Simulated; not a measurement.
# GdCu: parallel and opposed starts

Does GdCu prefer parallel or opposed moments?

Main program and level: unnamed code; PBEsol with U = 6 eV on Gd f; plane-wave spin-polarised DFT, collinear, default PAW files, self-consistent single point.

This is a report of a sequence of runs, with most program output left out.

### Step 1. The starting structure

Symmetry: Pm-3m, No. 221, cubic system. The conventional cell has a = 3.502 Å, b = 3.502 Å, c = 3.502 Å, α = 90.00°, β = 90.00°, γ = 90.00°. Nearest to Gd lie 8 Cu at 3.03 Å. Nearest to Cu lie 8 Gd at 3.03 Å. Farther neighbours are not listed.

Coordinates:

```cif
data_structure
_symmetry_space_group_name_H-M 'Pm-3m'
_symmetry_Int_Tables_number 221
_cell_length_a 3.5020
_cell_length_b 3.5020
_cell_length_c 3.5020
_cell_angle_alpha 90.000
_cell_angle_beta 90.000
_cell_angle_gamma 90.000
_cell_volume 42.95
loop_
_atom_site_label
_atom_site_type_symbol
_atom_site_symmetry_multiplicity
_atom_site_Wyckoff_symbol
_atom_site_fract_x
_atom_site_fract_y
_atom_site_fract_z
_atom_site_occupancy
Gd1 Gd 1 b 0.50000 0.50000 0.50000 1
Cu1 Cu 1 a 0.00000 0.00000 0.00000 1
```

### Step 2. Start 1: ferro +

The density is converged from the given moments; the state reached depends on that start.

All moments start parallel, the simplest order.

input.yaml reads:

```yaml
crystal:
  lattice:
    - [3.502, 0.0, 0.0]
    - [0.0, 3.502, 0.0]
    - [0.0, 0.0, 3.502]
  atoms:
    - { symbol: Gd, position: [0.5, 0.5, 0.5], spin: 7.0 }
    - { symbol: Cu, position: [0.0, 0.0, 0.0] }
magnetization:
  spin_polarized: true
kpoints:
  mp_grid: { grid: [12, 12, 12] }
hamiltonian:
  xc: pbesol
  hubbard:
    sites: [{ species: Gd, l: f, u_eff: 6.0 }]
    projectors: ortho-atomic
scf:
  occupations: { method: fermi_dirac, width: 0.1 }
  lower_state_search: "off"
checkpoint:
  write: ground.run
  compress: false
  write_wavefunctions: false
  write_every: 100000
```

The run is started by

```sh
$ dft run input.yaml --threads 4 --pin off --max-ram 8192MiB --backend cpu --events-out ev --progress --plain --runs-dir out
```

The job ended after 3.1 s (4 threads of Arm Neoverse V2, shared host; peak memory 0.52 GiB).

Site moment by atom:

| atom | site moment (μB) |
| --- | --- |
| Gd1 | 7.15 |
| Cu2 | 0.02 |

The run ends ferromagnetic, with moments up to 7.15 μB.

### Step 3. Run 2 (antiferro q=(1/2,1/2,1/2) +−)

Wavevectors q are in fractions of the reciprocal vectors of the first cell as typed.

Opposed moments come next; the k mesh has the same density, so that energies compare.

The cell is doubled to 4 atoms to hold this order.

input.yaml, the sections that differ from step 2:

```yaml
crystal:
  lattice:
    - [7.004, 0.0, 0.0]
    - [3.502, 3.502, 0.0]
    - [3.502, 0.0, 3.502]
  atoms:
    - { symbol: Gd, position: [0.75, 0.5, 0.5], spin: 7.0 }
    - { symbol: Gd, position: [0.25, 0.5, 0.5], spin: -7.0 }
    - { symbol: Cu, position: [0.0, 0.0, 0.0] }
    - { symbol: Cu, position: [0.5, 0.0, 0.0] }
kpoints:
  mp_grid: { grid: [6, 12, 12] }
# magnetization, hamiltonian, scf, checkpoint: as in step 2
```

Run time: 4.5 s. Hardware: 4 threads; peak memory 0.72 GiB.

Site moment by atom:

| atom | site moment (μB) |
| --- | --- |
| Gd1 | 7.10 |
| Gd2 | -7.10 |
| Cu3 | 0.00 |
| Cu4 | 0.00 |

The run ends antiferromagnetic, with moments up to 7.10 μB, 8.68 meV an atom above the first run in free energy.

### Step 4. Order 3, typed as antiferro q=(0,0,1/2) +−

This order needs a doubled cell of 4 atoms.

This run holds the same structure in another cell (a 7.004 → 3.502 Å, b 4.953 → 3.502 Å, c 4.953 → 7.004 Å, α 60.0 → 90.0°, β 45.0 → 90.0°, γ 45.0 → 90.0°).

input.yaml, the sections that differ from step 3:

```yaml
crystal:
  lattice:
    - [3.502, 0.0, 0.0]
    - [0.0, 3.502, 0.0]
    - [0.0, 0.0, 7.004]
  atoms:
    - { symbol: Gd, position: [0.5, 0.5, 0.25], spin: 7.0 }
    - { symbol: Gd, position: [0.5, 0.5, 0.75], spin: -7.0 }
    - { symbol: Cu, position: [0.0, 0.0, 0.0] }
    - { symbol: Cu, position: [0.0, 0.0, 0.5] }
kpoints:
  mp_grid: { grid: [12, 12, 6] }
# magnetization, hamiltonian, scf, checkpoint: as in step 3
```

The job ended after 9.6 s (4 threads; peak memory 1.1 GiB; 37 s of CPU time).

Site moment by atom:

| atom | site moment (μB) |
| --- | --- |
| Gd1 | 7.14 |
| Gd2 | -7.14 |
| Cu3 | 0.00 |
| Cu4 | 0.00 |

The run ends antiferromagnetic, with moments up to 7.14 μB, 1.77 meV an atom above the first run in free energy.

### Step 5. Run 4 (antiferro q=(0,1/2,1/2) +−)

This order needs a doubled cell of 4 atoms.

This run holds the same structure in another cell (b 3.502 → 7.004 Å, c 7.004 → 4.953 Å, α 90.0 → 45.0°).

input.yaml, the sections that differ from step 4:

```yaml
crystal:
  lattice:
    - [3.502, 0.0, 0.0]
    - [0.0, 7.004, 0.0]
    - [0.0, 3.502, 3.502]
  atoms:
    - { symbol: Gd, position: [0.5, 0.0, 0.5], spin: 7.0 }
    - { symbol: Gd, position: [0.5, 0.5, 0.5], spin: -7.0 }
    - { symbol: Cu, position: [0.0, 0.0, 0.0] }
    - { symbol: Cu, position: [0.0, 0.5, 0.0] }
kpoints:
  mp_grid: { grid: [12, 6, 12] }
# magnetization, hamiltonian, scf, checkpoint: as in step 4
```

Wall time 11 s (4 threads); peak memory 1.1 GiB.

The run ends antiferromagnetic, with moments up to 7.16 μB, 4.61 meV an atom below the first run in free energy.

### Step 6. The states side by side

Lowest of the starts tried; no proof of the ground state. Ranking, by row:

| typed order | final state | order kept | energy over the lowest (meV an atom) | energy (meV a magnetic atom) | largest moment (μB) | net moment (μB a cell) | atoms |
| --- | --- | --- | --- | --- | --- | --- | --- |
| antiferro q=(0,1/2,1/2) +- | antiferromagnetic | yes | 0 | 0 | 7.165 | 0 | 4 |
| ferro + | ferromagnetic | yes | 4.612 | 9.224 | 7.153 | 7.394 | 2 |
| antiferro q=(0,0,1/2) +- | antiferromagnetic | yes | 6.379 | 12.76 | 7.142 | 0 | 4 |
| antiferro q=(1/2,1/2,1/2) +- | antiferromagnetic | yes | 13.29 | 26.59 | 7.095 | 0 | 4 |

### Step 7. Do the couplings give these energies?

Couplings from a run on the lowest state (constrained moments), the nearest shells, then any above a tenth of the largest J:

| pair | distance (Å) | mean J (meV) | range within the shell (meV) |
| --- | --- | --- | --- |
| Gd–Gd | 3.50 | 0.215 | 0.16 |
| Gd–Gd | 4.95 | -0.376 | 0.20 |
| Gd–Gd | 6.07 | 0.911 | 0 |
| Gd–Gd | 7.00 | 0.400 | 0.039 |
| Gd–Gd | 7.83 | -0.0472 | 0.046 |
| Gd–Gd | 8.58 | -0.172 | 0.0099 |
| Gd–Gd | 9.91 | 0.0233 | 0.0069 |
| Gd–Gd | 10.51 | -0.00316 | 0.28 |

With E = −Σ J e·e over ordered pairs, summed pair by pair out to 11.07 Å, the orders cost (meV a magnetic atom):

| typed order | self-consistent | from the couplings |
| --- | --- | --- |
| antiferro q=(0,1/2,1/2) +- | 0.0 | 0.0 |
| ferro + | 9.2 | 9.3 |
| antiferro q=(0,0,1/2) +- | 12.8 | 12.2 |
| antiferro q=(1/2,1/2,1/2) +- | 26.6 | 24.0 |

### Step 8. What came out

- lowest state found: antiferromagnetic (typed antiferro q=(0,1/2,1/2) +−)
- largest site moment in that state: 7.16 μB
- net moment a cell in that state: 0 μB
- next state: ferromagnetic, 9.22 meV a magnetic atom higher

**Reading.** Of the runs that finished, the antiferromagnetic state from the start «antiferro q=(0,1/2,1/2) +−» lies lowest, with moments up to 7.16 μB, 9.2 meV a magnetic atom below the next, a ferromagnetic state. The moments on Gd change by no more than 1 % between the orders, so they keep their size. A coupling run on the lowest state with moments reads a negative rotation (-7.3 meV a cell at q = (-0.50, 0.00, -0.50) of its cell, a point of a coarse mesh), so another order, collinear or not, may lie lower; for orders in the ranking the self-consistent energies outweigh this reading. The couplings rank the orders as the self-consistent runs do; the largest miss is 2.59 meV, on an order at 26.6 meV. These are free energies at a smearing of 0.1 eV; extrapolated to zero width the step to the next state is 15.7 meV a magnetic atom.

What this leaves open: Only free energies at a smearing of 0.1 eV are compared; with states at the Fermi level the differences shift at zero width. Only 4 distinct collinear end states were compared; further patterns, canted and longer-period orders are not in the ranking. The cell is a database entry; whether it is the phase that this substance takes at low temperature was not checked, so the results belong to this structure alone. The program's own search for lower states was off in the run that this rests on. The 4f shell is half filled, so it carries no orbital moment to first order.

[Logs and program files are shortened in this print: banners, set-up blocks, solver, clock and traceback lines can be left out without a mark of their own.]

[Logs are printed without paths, hosts, clocks, repeated set-up lines and the standing remarks that a program may print on its own settings, such as how far it seeks lower states.]

[Hosts, paths, dates, database ids (printed as entryN), source tags and the programs' standing remarks are cut or masked in the printed files.]

[Where a cell is said to come from a database of computed structures, the database is the Materials Project.]
